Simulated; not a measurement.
# Monolayer H-WTe2: surface electronic structure, part 2 of 2

How far below the vacuum do the levels of monolayer H-WTe2 lie, and where along the normal do they sit?

DFT, PBEsol, plane-wave PAW, default files, scalar-relativistic (the session's first sound run).

So far, ionisation potential, upper face (eV): step 3 (relaxation) 4.83.

**4. Layer-resolved bands, DOS and potential (continued)**

Regions along c: top from 10.6 to 15.1 Å, middle from 8.4 to 10.2 Å.

States with weight above 0.08 nearest the zero at K of the zone, within the window kept, -5.9 to 3.9 eV (levels that the program groups as degenerate share a row):

| E (eV) | weight, total | weight, top | weight, middle |
| --- | --- | --- | --- |
| -5.00 | 1.00 | 0.28 | 0.19 |
| -4.74 | 1.00 | 0.24 | 0.29 |
| -4.08 | 1.00 | 0.27 | 0.27 |
| -3.20 | 1.00 | 0.25 | 0.45 |
| -3.13 | 1.00 | 0.38 | 0.07 |
| -1.79 | 1.00 | 0.26 | 0.36 |
| 0.00 | 1.00 | 0.10 | 0.76 |
| 0.99 | 1.00 | 0.02 | 0.85 |
| 2.21 | 1.00 | 0.24 | 0.47 |
| 2.88 | 1.00 | 0.09 | 0.72 |

States with weight above 0.08 nearest the zero at Γ of the zone, within the window kept, -5.9 to 3.9 eV (levels that the program groups as degenerate share a row):

| E (eV) | weight, total | weight, top | weight, middle |
| --- | --- | --- | --- |
| -5.56 | 1.00 | 0.23 | 0.48 |
| -1.92 | 2.00 | 0.16 | 1.46 |
| -1.83 | 1.00 | 0.32 | 0.18 |
| -0.97 | 2.00 | 0.23 | 1.13 |
| -0.41 | 1.00 | 0.17 | 0.46 |
| 3.08 | 2.00 | 0.59 | 0.52 |
| 3.40 | 2.00 | 0.63 | 0.54 |

States with weight above 0.08 nearest the zero at M of the zone, within the window kept, -5.9 to 3.9 eV (levels that the program groups as degenerate share a row):

| E (eV) | weight, total | weight, top | weight, middle |
| --- | --- | --- | --- |
| -4.72 | 1.00 | 0.34 | 0.14 |
| -3.61 | 1.00 | 0.22 | 0.49 |
| -2.51 | 1.00 | 0.18 | 0.43 |
| -1.69 | 1.00 | 0.29 | 0.30 |
| -0.95 | 1.00 | 0.14 | 0.58 |
| -0.59 | 1.00 | 0.29 | 0.22 |
| 1.70 | 1.00 | 0.04 | 0.88 |
| 2.03 | 1.00 | 0.04 | 0.83 |
| 2.96 | 1.00 | 0.27 | 0.36 |
| 3.51 | 1.00 | 0.21 | 0.41 |

The largest force component on a free atom is 0.059 eV/Å, a little over the usual target of 0.03 eV/Å.

**5. With spin–orbit coupling**

This step: DFT, PBEsol, plane-wave PAW, default files, with spin-orbit coupling.

Spin–orbit coupling splits and shifts levels of heavy atoms, so the bands are solved again with spinors.

File input.yaml:

```yaml
crystal:
  lattice:
    - [3.5609914509, -3.0e-10, 0.0]
    - [-1.7804957252, 3.0839090593, 0.0]
    - [0.0, 0.0, 18.5855911033]
  atoms:
    - { symbol: Te, position: [0.3333333333, 0.6666666667, 0.595830715] }
    - { symbol: W, position: [0.6666666667, 0.3333333333, 0.5000412037] }
    - { symbol: Te, position: [0.3333333333, 0.6666666667, 0.4042246174] }
kpoints:
  mp_grid: { grid: [12, 12, 1] }
  band_path:
    path:
      - [0.3333333333333, 0.3333333333333, 0.0]
      - [0.0, 0.0, 0.0]
      - [0.5, 0.0, 0.0]
      - [0.3333333333333, 0.3333333333333, 0.0]
    npoints: 20
scf:
  occupations: { method: fermi_dirac, width: 0.02 }
  n_extra_bands: 16
hamiltonian:
  xc: pbesol
  pseudopotentials: { kind: paw_fr }
output:
  forces: true
  write_potential: true
  volumetric_format: []
  fatbands: true
magnetization:
  noncollinear: true
  spin_orbit: true
```

Launch:

```bash
$ dft run input.yaml --threads 2 --pin off --max-ram 4096MiB --backend cpu --events-out ev --progress --plain --runs-dir out
```

Elapsed: 2.7 min, on 2 threads of Arm Neoverse V2, shared host; peak memory 1.1 GiB.

This step gave:

```
free energy                                                         : -24089.1662 eV
Fermi energy                                                        : 2.228 eV
gap by band count                                                   : 0.6825 eV
gap on the path                                                     : 0.682 eV
ionisation potential, upper face                                    : 4.535 eV
upper vacuum level less the lowest empty level (Kohn–Sham affinity) : 3.853 eV
ionisation potential, lower face                                    : 4.535 eV
```

Electronic bands along the path, in eV, zero at the Fermi level; v1 is the highest filled band, c1 the lowest empty one:

| point | v4 | v3 | v2 | v1 | c1 | c2 | c3 | c4 |
| --- | --- | --- | --- | --- | --- | --- | --- | --- |
| K | -2.48 | -2.40 | -0.83 | -0.34 | 0.34 | 0.39 | 1.61 | 1.61 |
| halfway | -1.86 | -1.46 | -1.29 | -1.07 | 0.78 | 0.89 | 1.37 | 1.38 |
| Γ | -1.35 | -1.35 | -0.89 | -0.89 | 2.10 | 2.10 | 2.54 | 2.54 |
| halfway | -1.70 | -1.70 | -1.38 | -1.38 | 1.08 | 1.08 | 1.61 | 1.61 |
| M | -1.60 | -1.60 | -1.11 | -1.11 | 0.99 | 0.99 | 1.50 | 1.50 |
| halfway | -2.30 | -2.29 | -1.11 | -0.72 | 0.81 | 1.02 | 1.44 | 1.86 |
| K | -2.48 | -2.40 | -0.83 | -0.34 | 0.34 | 0.39 | 1.61 | 1.61 |

The two runs compared:

| quantity | this run | base run | difference |
| --- | --- | --- | --- |
| ionisation potential, upper face (eV) | 4.5355 | 4.8299 | -0.294 |
| upper vacuum level less the lowest empty level (Kohn–Sham affinity) (eV) | 3.8535 | 3.8376 | 0.0159 |

The two runs differ clearly in the ionisation potential, upper face: 4.54 eV against 4.83 eV.

**6. Core levels by total-energy differences**

This step: DFT, PBEsol, plane-wave PAW, default files, scalar-relativistic.

System of this step: Te2W. The cell holds 12 atoms: 8 Te and 4 W. Cell: a = 7.122 Å, b = 7.122 Å, c = 18.586 Å, α = 90.0°, β = 90.0°, γ = 120.0°. It derives from Te2W. How the cell was made: sheets cut from a layered crystal; 1 sheet. Regions: L1, 4 atoms (4 Te); L2, 4 atoms (4 W); L3, 4 atoms (4 Te). Vacuum lies along c.

One site of each element is chosen, so the run gives levels and no shifts between sites. Each chosen atom gets a core hole in a self-consistent pass of its own, in a cell repeated 2×2×1 to part the hole from its images.

File input.yaml:

```yaml
crystal:
  lattice:
    - [7.1219829017, -6.0e-10, 0.0]
    - [-3.5609914504, 6.1678181185, 0.0]
    - [0.0, 0.0, 18.5855911033]
  atoms:
    - { symbol: Te, position: [0.1666666667, 0.3333333333, 0.595830715] }
    - { symbol: Te, position: [0.1666666667, 0.8333333333, 0.595830715] }
    - { symbol: Te, position: [0.6666666667, 0.3333333333, 0.595830715] }
    - { symbol: Te, position: [0.6666666667, 0.8333333333, 0.595830715] }
    - { symbol: W, position: [0.3333333333, 0.1666666667, 0.5000412037] }
    - { symbol: W, position: [0.3333333333, 0.6666666667, 0.5000412037] }
    - { symbol: W, position: [0.8333333333, 0.1666666667, 0.5000412037] }
    - { symbol: W, position: [0.8333333333, 0.6666666667, 0.5000412037] }
    - { symbol: Te, position: [0.1666666667, 0.3333333333, 0.4042246174] }
    - { symbol: Te, position: [0.1666666667, 0.8333333333, 0.4042246174] }
    - { symbol: Te, position: [0.6666666667, 0.3333333333, 0.4042246174] }
    - { symbol: Te, position: [0.6666666667, 0.8333333333, 0.4042246174] }
kpoints:
  mp_grid: { grid: [3, 3, 1] }
scf:
  occupations: { method: fermi_dirac, width: 0.02 }
  n_extra_bands: 8
hamiltonian:
  xc: pbesol
  pseudopotentials: { kind: paw }
output:
  forces: true
  write_potential: true
  volumetric_format: []
  core_levels:
    shells: { Te: "3d", W: "4f" }
    counted_from: conduction_bottom
    add_spin: false
```

It took 48 s on 2 threads; peak memory 1.3 GiB.

This step gave:

```
free energy                                                         : -96239.0026 eV
Fermi energy                                                        : 2.095 eV
symmetry operations                                                 : 48
gap on the k-mesh                                                   : 0.9898 eV
ionisation potential, upper face                                    : 4.829 eV
upper vacuum level less the lowest empty level (Kohn–Sham affinity) : 3.839 eV
ionisation potential, lower face                                    : 4.829 eV
```

Each level is the free energy with the hole less that without it. The electron stays in the lowest empty state, so these are excitation energies, not binding energies. The hole's nearest image is 7.1 Å away, and the holes carry no spin, so absolute levels are rough.

| atom | region | shell | level (eV) | shift (eV) | j lines (eV) | doubts |
| --- | --- | --- | --- | --- | --- | --- |
| Te1 | layer 1 | 3d | 573.14 | - | 579.35 / 569.00 | - |
| W5 | layer 2 | 4f | 33.04 | - | 34.26 / 32.12 | dataset error 0.07 eV |

Levels of p, d and f shells are means over their two j lines, weighted by degeneracy; the splitting comes from the atom's own solve. 

**7. Outcome**

| Item | Value |
| --- | --- |
| ionisation potential | 4.83 eV |
| electron affinity (Kohn–Sham) | 3.84 eV |

What this shows: The valence top of monolayer H-WTe2 lies 4.83 eV below the vacuum and the lowest empty level 3.84 eV without spin–orbit coupling (4.54 and 3.85 eV with it). The gap on the path is direct at K; with spin–orbit coupling it is direct at K, 0.68 eV. At 21.2 eV the valence spectrum has its highest listed peaks within 10.8 eV at 0.6 eV (W 5d), 1.6 eV (W 5d), 2.5 eV (W 5d), 3.6 eV (W 5d) and 4.7 eV (W 5d). At 1486.7 eV the valence spectrum has its highest listed peaks within 13 eV at 0.6 eV (W 5d), 1.6 eV (W 5d), 2.5 eV (W 5d), 3.6 eV (mixed, W 5d leading) and 4.7 eV (Te 5p). The shell named is the one with most of the intensity, cross sections included, not always the one with most states there. In the main run, from 1486.7 eV towards hard X-rays the Te 5s share grows by 10 points, as its cross section falls more slowly with photon energy than those of the shells it gains on. With spin-orbit coupling on, the gap goes from 0.99 to 0.68 eV. The structure comes from a computed Materials Project entry, not from a measurement. This polytype is metastable: WTe2 sheets take the distorted T′ form. The in-plane lattice is the parent's, not this functional's own, and band edges are sensitive to such strain. Where the run itself named no band edges, the ionisation potential and affinity are read from the edges along the path. The affinity uses the Kohn–Sham gap, which is too small, so the true affinity is lower and the true ionisation potential usually higher.

[Logs are printed without paths, hosts, clocks, repeated set-up lines and the standing remarks that a program may print on its own settings, such as how far it seeks lower states.]

[Hosts, paths, dates, database ids (printed as entryN), source tags and the programs' standing remarks are cut or masked in the printed files.]

[Maps of the electrostatic potential energy from the program leave out the sawtooth potential of an applied field or a dipole correction, so their vacuum need not be flat; work functions include it.]
